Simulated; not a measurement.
# GeRh (Pnma): electron–phonon coupling and resistivity, part 2 of 3

The plan: relax GeRh (Pnma), check its phonons, and, if the lattice is stable, compute its Eliashberg function and ρ(T).

DFT PBEsol, scalar-relativistic, plane waves, PAW; PAW set soft_1.

So far. Step 2 (Relaxing cell and atoms): The largest force is now 0.0029 eV/Å and the largest stress component 0.0098 GPa. Step 3 (Relaxing tightly for phonons): The largest force is now 1.1e-4 eV/Å and the largest stress component 0.0082 GPa, small enough for phonons. The relaxed cell has a, b, c = 5.631, 3.327, 6.362 Å (conventional setting).

## (4) Electron–phonon run: q 2×3×2, k 6×9×4, scattering 8×12×8

Phonons, couplings and the Boltzmann equation in one run.

The input, input.yaml:

```yaml
crystal:
  lattice:
    - [5.6305781453, 0.0, 0.0]
    - [0.0, 3.326587869, 0.0]
    - [0.0, 0.0, 6.3624895527]
  atoms:
    - { symbol: Ge, position: [0.808029593, 0.75, 0.5675446803] }
    - { symbol: Ge, position: [0.191970407, 0.25, 0.4324553197] }
    - { symbol: Ge, position: [0.691970407, 0.25, 0.0675446803] }
    - { symbol: Ge, position: [0.308029593, 0.75, 0.9324553197] }
    - { symbol: Rh, position: [0.9939187089, 0.75, 0.2021635208] }
    - { symbol: Rh, position: [0.0060812911, 0.25, 0.7978364792] }
    - { symbol: Rh, position: [0.5060812911, 0.25, 0.7021635208] }
    - { symbol: Rh, position: [0.4939187089, 0.75, 0.2978364792] }
kpoints:
  mp_grid: { grid: [6, 9, 4] }
hamiltonian:
  xc: pbesol
  pseudopotentials: { kind: paw, paw: { folder: soft_1 }, xc_functional: pbe }
scf:
  occupations: { method: methfessel_paxton, width: 0.2 }
output:
  eigenvalues: true
phonons:
  method: dfpt
  qmesh: [2, 3, 2]
  temperatures: { t_max: 1000, t_step: 50 }
  qpath:
    path:
      - [[0.0, 0.0, 0.0], [0.5, 0.0, 0.0], [0.5, 0.5, 0.0], [0.0, 0.5, 0.0], [0.0, 0.0, 0.0], [0.0, 0.0, 0.5], [0.5, 0.0, 0.5], [0.5, 0.5, 0.5], [0.0, 0.5, 0.5], [0.0, 0.0, 0.5]]
      - [[0.5, 0.0, 0.0], [0.5, 0.0, 0.5]]
    npoints: 6
  electrical_resistivity:
    mesh: [8, 12, 8]
    temperatures: [20.0, 50.0, 80.0, 100.0, 150.0, 200.0, 273.0, 300.0, 400.0, 500.0, 600.0, 800.0]
  superconductivity: { mesh: [8, 12, 8] }
```

Run with:

```console
$ dft run input.yaml --threads 16 --pin off --max-ram 92160MiB --backend cuda --events-out ev --progress --plain --runs-dir out --max-vram 78GiB
```

Numbers of over 12 decimals in the logs are rounded to 6 here.

The program printed:

```text
Warning: phonons: the dynamical matrix that this run interpolates holds no multipole term above the dipole-dipole one, and a site of this crystal is no centre of inversion, so its interpolated transverse optical and acoustic branches and sound speeds can stay off near Gamma, and the density of states and the thermodynamics with them. What a run solves at a wave vector of phonons.qpoints, Gamma apart, where the deck admits one, is free of this, and under fd what a larger phonons.supercell samples
[...]
Crystal: 8 atoms, lattice volume = 119.173 Å³
Basis set: ecut = 420 eV, 2333 PW (Γ), exchange–correlation on 80×48×96 points (8 copies of the dense FFT grid, shifted against one another)
Bands: 75, of which v1, the nominal top of the filled ones, is band 62 counted from 1 (61 counted from 0)
Symmetry: 8 space group operations
k-points: 60 of 216
[...]
SCF iter   1: F=—  HF=-42377.672016 eV  |F-HF|=—  |Δ(HF+E_count)|=         —  Δρ=1.18e-1  dr2=1.97e1  ethr=3.10e-3  ⟨swp⟩=5.0  Hψ=14194  notcnv=0
[...]
SCF iter   2: F=—  HF=-42374.647081 eV  |F-HF|=—  |Δ(HF+E_count)|=    3.02e0  S|Δr|=    0.00e0  Δρ=5.47e-2  dr2=4.40e0  ethr=3.10e-3  ⟨swp⟩=2.0  Hψ=6923  notcnv=0  defer=180
[...]
SCF iter  12: F=-42373.859704 eV  HF=-42373.859704 eV  |F-HF|=1.46e-11  |Δ(HF+E_count)|=  1.46e-11  S|Δr|=    0.00e0  Δρ=6.04e-8  dr2=5.00e-12  ethr=1.00e-12  ⟨swp⟩=10.5  Hψ=21444  notcnv=0
SCF 1 converged in 12 iterations: F = -42373.859704 eV  dr2 = 5.00e-12
[...]
SCF iter   1: F=—  HF=-42373.859190 eV  |F-HF|=—  |Δ(HF+E_count)|=         —  Δρ=5.15e-7  dr2=2.59e-10  ethr=9.71e-8  ⟨swp⟩=3.0  Hψ=24816  notcnv=0
eigensolver tolerance schedule: the retry pair's looser diagonalisation over-reported the residual by 465373.98 of it (diagonalisation noise at an unbounded share of the residual, at the tolerance the schedule requests for it); recorded, not acted on — ethr = c·dr2/N_el stays at c = 1.0e-1
[...]
SCF iter   2: F=—  HF=-42373.859704 eV  |F-HF|=—  |Δ(HF+E_count)|=   5.14e-4  S|Δr|=    0.00e0  Δρ=2.25e-7  dr2=4.08e-11  ethr=1.00e-12  ⟨swp⟩=3.9  Hψ=12195  notcnv=0
[...]
SCF 2 converged in 4 iterations: F = -42373.859704 eV  dr2 = 6.70e-12
[...]
SCF 3 converged in 12 iterations: F = -42373.859704 eV  dr2 = 5.02e-12
[...]
SCF converged after 12 iterations
[...]
mean free path at 50 K (of a tensor a third of its trace): 49.4 nm by what each carries, 31.9 by the Fermi surface alone
  Hall coefficient in a weak field at 50 K (a third of the trace): 6.488e-10 m³/C (how far it moves between the two finest meshes is not known); by each state's relaxation time: 6.170e-10 m³/C; by a constant relaxation time: 1.737e-10 m³/C
[...]
the resistivity times a path that all electrons share, by the Fermi surface of the deck's mesh alone (a third of the trace): 1.904e-15 Ω·m²
  not converged in the mesh (λ; λ_tr; the resistivity at 20 K by 70.73 %; the resistivity at 50 K by 56.71 %; the resistivity at 80 K by 50.69 %; the resistivity at 100 K by 48.68 %; the resistivity at 150 K by 46.01 %; the resistivity at 200 K by 44.29 %; the resistivity at 273 K by 42.03 %; the resistivity at 300 K by 41.21 %; the resistivity at 400 K by 38.18 %; the resistivity at 500 K by 35.24 %; the resistivity [...]
  vibrations of 12 cells: unjudged by the run; compare a larger repeat
  the changes of the potential over all sites missed a rigid shift's by 0.00 % (the site terms' by 0.01 %)
  at the force constants' own smearing the fine mesh and the k-points of their solves give squared frequencies that differ by 22.5 % of the larger at the most, at (0, 0.3333, -0.5)
--- Superconductivity: potentials and phonons of a 2×3×2 supercell ---
           mesh         λ    ħω_log (meV)  μ* declared at (meV)
         8×12×8    0.6708           9.429               14.337
          4×6×4    0.5913           9.613               14.668
  λ by the species' shares of the modes' patterns: Ge 0.2555, Rh 0.4152
  with the Fermi level up to 33.1 meV (the hardest mode) off, states and modes as they are: density of states 1.8277 to 1.9656 /eV of one spin and cell, λ 0.6644 to 0.6714
  transition temperature on the deck's mesh (K), isotropic and anisotropic, restricted to the Fermi surface (FSR) and over the full bandwidth (FBW), and the last with the density of states resolved in a narrower window:
        μ*   McMillan   Allen–Dynes      iso. FSR      iso. FBW    aniso. FSR    aniso. FBW  narrow window
      0.08      4.040         4.219         3.741         3.740         4.266         4.262          4.263
      0.10      3.419         3.556         3.065         3.065         3.602         3.599          3.600
      0.12      2.840         2.943         2.468         2.468         3.010         3.007          3.008
      0.13      2.567         2.656         2.199         2.198         2.740         2.737          2.738
      0.14      2.307         2.383         1.949         1.948         2.488         2.485          2.486
      0.16      1.825         1.880         1.505         1.504         2.033         2.030          2.032
      0.20      1.030         1.057         0.829         0.828         1.310         1.308          1.309
  isotope coefficients −∂ln Tc/∂ln M under μ* = 0.13, the force constants as they are, of the isotropic transitions restricted to the Fermi surface and over the full bandwidth: Ge 0.115 and 0.115, Rh 0.285 and 0.285
  gaps at the Fermi level over the full bandwidth under μ* = 0.1, 0.900 K: 0.185 to 1.049 meV
[...]
not converged in the mesh (λ, the transition temperature): between neighbouring meshes, the two finest first, λ moves by 11.85 % and the anisotropic transition temperature over the full bandwidth at μ* = 0.13 by 21.93 %; converged means that the two finest part by at most 2.00 % and 5.00 %
  vibrations of 12 cells: unjudged by the run; compare a larger repeat
[...]
```

Run time: 2.3 min. Hardware: 1 × NVIDIA GB200 with 16 threads of Arm Neoverse V2, shared host; peak memory 6.6 GiB; 17 min of CPU time.

This step gave:

| Quantity | Value |
| --- | --- |
| zero point energy | 0.2568 eV/cell |
| share of imaginary modes in the plain interpolation between solved wavevectors | 0 |
| highest frequency, solved or plainly interpolated | 266 cm⁻¹ |
| Debye temperature (second moment) | 341 K |
| resistivity at 300 K | 70.25 μΩ cm, mean of the axes |
| coupling constant λ | 0.6708 |
| density of states at the Fermi level | 1.905 states/eV a spin and cell |
| log mean phonon energy ħω_log | 9.429 meV |
| transport coupling constant λ_tr | 0.7002, 0.7028, 0.7749 (xx, yy, zz) |
| Drude plasma energy | 2.489, 5.791, 3.453 eV (xx, yy, zz) |
| resistivity times mean free path | 31.23, 7.496, 18.39 × 10⁻¹⁶ Ω m² (xx, yy, zz) |
| second-moment phonon energy ħω₂ | 14.34 meV |

The Eliashberg function α²F has structure finer than the step of the table below, so its rows give means over 1 meV, whole bins alone (the curve runs from 0.129 to 32.9 meV). Peaks (meV: height): α²F 8.7: 0.344, 17.2: 0.137, 22.9: 0.185, 25.2: 0.168, 29.3: 0.168, 31.1: 0.390; α²F tr 8.7: 0.327, 17.2: 0.149, 22.9: 0.179, 25.2: 0.170, 29.3: 0.169, 31.1: 0.377.

Eliashberg function α²F against phonon energy; means over each step:

```
phonon energy (meV)     α²F  α²F tr
                  1  3.9e-6  3.9e-6
                  2  3.3e-4  2.2e-4
                  3  0.0160  0.0184
                  4   0.161   0.195
                  5   0.156   0.188
                  6   0.153   0.179
                  7   0.170   0.187
                  8   0.216   0.217
                  9   0.304   0.292
                 10   0.224   0.235
                 11   0.151   0.166
                 12  0.0764  0.0849
                 13  0.0507  0.0557
                 14  0.0848  0.0938
                 15   0.104   0.111
                 16   0.103   0.111
                 17   0.131   0.143
                 18   0.129   0.132
                 19  0.0792  0.0823
                 20  0.0759  0.0814
                 21  0.0989   0.105
                 22  0.0921  0.0929
                 23   0.147   0.144
                 24  0.0843  0.0761
                 25   0.136   0.135
                 26   0.117   0.118
                 27   0.105   0.106
                 28  0.0815  0.0878
                 29   0.134   0.138
                 30   0.151   0.150
                 31   0.268   0.259
                 32   0.166   0.158
```

By its own test the run is not converged in the mesh. λ = 0.671 and 70.2 μΩ cm at 300 K. The run's own test puts 41 % between its two finest meshes on the component of the resistivity at 300 K that moves most, so it is not converged. By the run's own test λ moves by 12 % between its two finest scattering meshes.

## (5) Resistivity: q 2×4×2, k 6×12×6, scattering 12×16×8

The next rung changes the q mesh, which sets the reach of the force constants and couplings; the k mesh of the density and its response; the scattering mesh, which samples the Fermi surface.

Changes to input.yaml since step 4:

```diff
@@ -15,3 +15,3 @@
 kpoints:
-  mp_grid: { grid: [6, 9, 4] }
+  mp_grid: { grid: [6, 12, 6] }
 hamiltonian:
@@ -25,3 +25,3 @@
   method: dfpt
-  qmesh: [2, 3, 2]
+  qmesh: [2, 4, 2]
   temperatures: { t_max: 1000, t_step: 50 }
@@ -33,4 +33,4 @@
   electrical_resistivity:
-    mesh: [8, 12, 8]
+    mesh: [12, 16, 8]
     temperatures: [20.0, 50.0, 80.0, 100.0, 150.0, 200.0, 273.0, 300.0, 400.0, 500.0, 600.0, 800.0]
-  superconductivity: { mesh: [8, 12, 8] }
+  superconductivity: { mesh: [12, 16, 8] }
```

The program printed:

```text
[...]
Crystal: 8 atoms, lattice volume = 119.173 Å³
Basis set: ecut = 420 eV, 2333 PW (Γ), exchange–correlation on 80×48×96 points (8 copies of the dense FFT grid, shifted against one another)
Bands: 75, of which v1, the nominal top of the filled ones, is band 62 counted from 1 (61 counted from 0)
Symmetry: 8 space group operations
k-points: 112 of 432
[...]
SCF iter   1: F=—  HF=-42377.673201 eV  |F-HF|=—  |Δ(HF+E_count)|=         —  Δρ=1.17e-1  dr2=1.97e1  ethr=3.10e-3  ⟨swp⟩=4.9  Hψ=26462  notcnv=0
[...]
SCF iter   2: F=—  HF=-42374.657736 eV  |F-HF|=—  |Δ(HF+E_count)|=    3.02e0  S|Δr|=    0.00e0  Δρ=5.48e-2  dr2=4.40e0  ethr=3.10e-3  ⟨swp⟩=2.0  Hψ=12886  notcnv=0  defer=336
[...]
SCF iter  12: F=-42373.866427 eV  HF=-42373.866427 eV  |F-HF|=0.00e0  |Δ(HF+E_count)|=  1.46e-11  S|Δr|=    0.00e0  Δρ=6.71e-8  dr2=5.09e-12  ethr=1.00e-12  ⟨swp⟩=10.5  Hψ=39059  notcnv=0
SCF 1 converged in 12 iterations: F = -42373.866427 eV  dr2 = 5.09e-12
[...]
SCF iter   2: F=—  HF=-42373.866427 eV  |F-HF|=—  |Δ(HF+E_count)|=   5.13e-4  S|Δr|=    0.00e0  Δρ=2.24e-7  dr2=4.10e-11  ethr=1.00e-12  ⟨swp⟩=3.9  Hψ=22599  notcnv=0
[...]
SCF 2 converged in 4 iterations: F = -42373.866427 eV  dr2 = 6.04e-12
[...]
SCF 3 converged in 12 iterations: F = -42373.866427 eV  dr2 = 5.12e-12
[...]
SCF converged after 12 iterations
[...]
vibrations of 16 cells: unjudged by the run; compare a larger repeat
[...]
--- Superconductivity: potentials and phonons of a 2×4×2 supercell ---
           mesh         λ    ħω_log (meV)  μ* declared at (meV)
        12×16×8    0.7299           9.170               14.237
          6×8×4    0.6428           9.385               14.443
  λ by the species' shares of the modes' patterns: Ge 0.2779, Rh 0.4521
[...]
0.08      4.728         4.971         4.435         4.460         4.969         5.108          5.092
      0.10      4.087         4.276         3.711         3.731         4.263         4.393          4.376
      0.12      3.480         3.625         3.062         3.076         3.627         3.746          3.729
      0.13      3.190         3.317         2.765         2.777         3.335         3.448          3.431
      0.14      2.911         3.022         2.487         2.496         3.059         3.167          3.150
      0.16      2.384         2.468         1.985         1.989         2.556         2.653          2.637
      0.20      1.478         1.522         1.188         1.187         1.735         1.811          1.798
[...]
vibrations of 16 cells: unjudged by the run; compare a larger repeat
[...]
```

The job ended after 3.7 min (1 × NVIDIA GB200 with 16 threads; peak memory 8.3 GiB; 28 min of CPU time).

Numbers from this step:

```
zero point energy                                 : 0.2582 eV/cell
highest frequency, solved or plainly interpolated : 266.5 cm⁻¹
Debye temperature (second moment)                 : 342 K
resistivity at 300 K                              : 75.08 μΩ cm, mean of the axes
coupling constant λ                               : 0.7299
density of states at the Fermi level              : 1.968 states/eV a spin and cell
log mean phonon energy ħω_log                     : 9.17 meV
transport coupling constant λ_tr                  : 0.7215, 0.7496, 0.8128 (xx, yy, zz)
Drude plasma energy                               : 2.534, 5.781, 3.323 eV (xx, yy, zz)
resistivity times mean free path                  : 30.04, 7.232, 19.82 × 10⁻¹⁶ Ω m² (xx, yy, zz)
second-moment phonon energy ħω₂                   : 14.24 meV
```

Solved on the 2×4×2 mesh alone; all other wavevectors are interpolated. Phonon branches along the path, in cm⁻¹:

```
    point  branch 1  branch 2  branch 3  branch 4  branch 21  branch 22  branch 23  branch 24
        Γ         0         0         0        91        243        247        261        261
  halfway        46        48        83       100        241        250        256        260
        X        85        85        91        91        249        249        252        252
  halfway        43        43        96        96        248        248        254        254
        S        65        65        65        65        250        250        250        250
  halfway        71        71        81        81        248        248        260        260
        Y        80        80        96        96        252        252        266        266
  halfway        66        68        72        80        239        251        262        264
        Γ         0         0         0        91        243        247        261        261
  halfway        38        41        69        86        243        255        261        262
        Z        68        68        78        78        252        252        263        263
  halfway        82        82        88        88        252        252        259        259
        U        97        97       105       105        252        252        255        255
  halfway        78        78        80        80        246        246        253        253
        R        67        67        67        67        247        247        247        247
  halfway        50        50        73        73        248        248        258        258
        T        36        36        71        71        253        253        265        265
  halfway        39        39        86        86        251        251        260        260
        Z        68        68        78        78        252        252        263        263
jump to X        85        85        91        91        249        249        252        252
  halfway        90        90        97        97        249        249        255        255
        U        97        97       105       105        252        252        255        255
```

The Eliashberg function α²F has structure finer than the step of the table below, so its rows give means over 1 meV, whole bins alone (the curve runs from 0.129 to 32.9 meV). Peaks (meV: height): α²F 8.9: 0.42, 17.9: 0.159, 22.8: 0.192, 25.2: 0.174, 31.1: 0.396; α²F tr 8.9: 0.376, 16.9: 0.172, 22.8: 0.184, 25.2: 0.172, 31.1: 0.380.

Table of Eliashberg function α²F by phonon energy; means over each step:

```
phonon energy (meV)      α²F  α²F tr
                  1   2.5e-5  4.0e-6
                  2  0.00102  6.8e-4
                  3   0.0606  0.0725
                  4    0.160   0.187
                  5    0.156   0.177
                  6    0.158   0.173
                  7    0.175   0.181
                  8    0.211   0.202
                  9    0.357   0.322
                 10    0.250   0.246
                 11    0.151   0.162
                 12   0.0693  0.0755
                 13   0.0601  0.0649
                 14   0.0846  0.0907
                 15    0.102   0.107
                 16    0.103   0.109
                 17    0.138   0.149
                 18    0.142   0.144
                 19   0.0782  0.0809
                 20   0.0794  0.0846
                 21   0.0998   0.107
                 22   0.0990  0.0995
                 23    0.151   0.147
                 24   0.0900  0.0803
                 25    0.144   0.141
                 26    0.121   0.122
                 27    0.110   0.110
                 28   0.0860  0.0919
                 29    0.147   0.150
                 30    0.171   0.169
                 31    0.292   0.286
                 32    0.193   0.183
```

Resistivity, by row:

```
T (K)  ρ_xx (μΩ cm)    ρ_yy   ρ_zz  ρ by Ziman's lowest order, mean  ρ by relaxation times, mean  within 2 % of the coarser mesh
   20         1.287  0.3251  1.173                            1.478                       0.8898                              no
   50         10.23   2.284  8.161                            8.796                        6.635                              no
   80         22.67   4.838  16.95                            17.66                        14.34                              no
  100         31.62   6.606  23.08                            23.77                        19.82                              no
  150         54.21   10.95  38.23                            39.01                        33.51                              no
  200          76.5   15.13  52.87                            54.01                        46.88                              no
  273         108.8   21.09  73.62                            75.66                        66.06                              no
  300         120.8   23.28  81.18                            83.66                        73.12                              no
  400         165.6   31.31  108.9                            113.5                        99.29                              no
  500         211.4   39.31  136.4                            143.8                        125.7                              no
  600         258.4   47.29  163.8                            174.8                        152.5                              no
  800         355.4   63.26  218.4                            238.8                        207.2                              no
```

Some points of the scattering mesh along the symmetry lines, up to three branches each (those of largest λ), at most 39 rows; the frequencies are those of the scattering step, which can differ from the solved and plainly interpolated ones; single rows converge slowly. Mode couplings:

```
 q1      q2   q3  branch  ħω (meV)     λ_q  half width (meV)
0.5  0.4375    0       1      6.74    0.25            0.0704
0.5  0.4375    0       2      6.74    0.25            0.0704
0.5  0.4375    0       3      9.18   0.119            0.0622
  0   0.125    0       3       5.8  0.0388           0.00807
  0   0.125    0       4      10.2   0.104            0.0666
  0   0.125    0      17     26.19  0.0271             0.115
0.5  0.0625  0.5       9     22.41  0.0293            0.0909
0.5  0.0625  0.5      10     22.41  0.0293            0.0909
0.5  0.0625  0.5      23     31.52  0.0261             0.161
  0     0.5  0.5       1      4.09   0.376             0.039
  0     0.5  0.5       2      4.09   0.376             0.039
  0     0.5  0.5       3      8.65   0.279             0.129
0.5       0  0.5       9     22.36  0.0329             0.102
0.5       0  0.5      10     22.36  0.0329             0.102
0.5       0  0.5      23     31.58  0.0265             0.163
```

[end of part 2 of 3]

[Logs are printed without paths, hosts, clocks, repeated set-up lines and the standing remarks that a program may print on its own settings, such as how far it seeks lower states.]

[Hosts, paths, dates, database ids (printed as entryN), source tags and the programs' standing remarks are cut or masked in the printed files.]
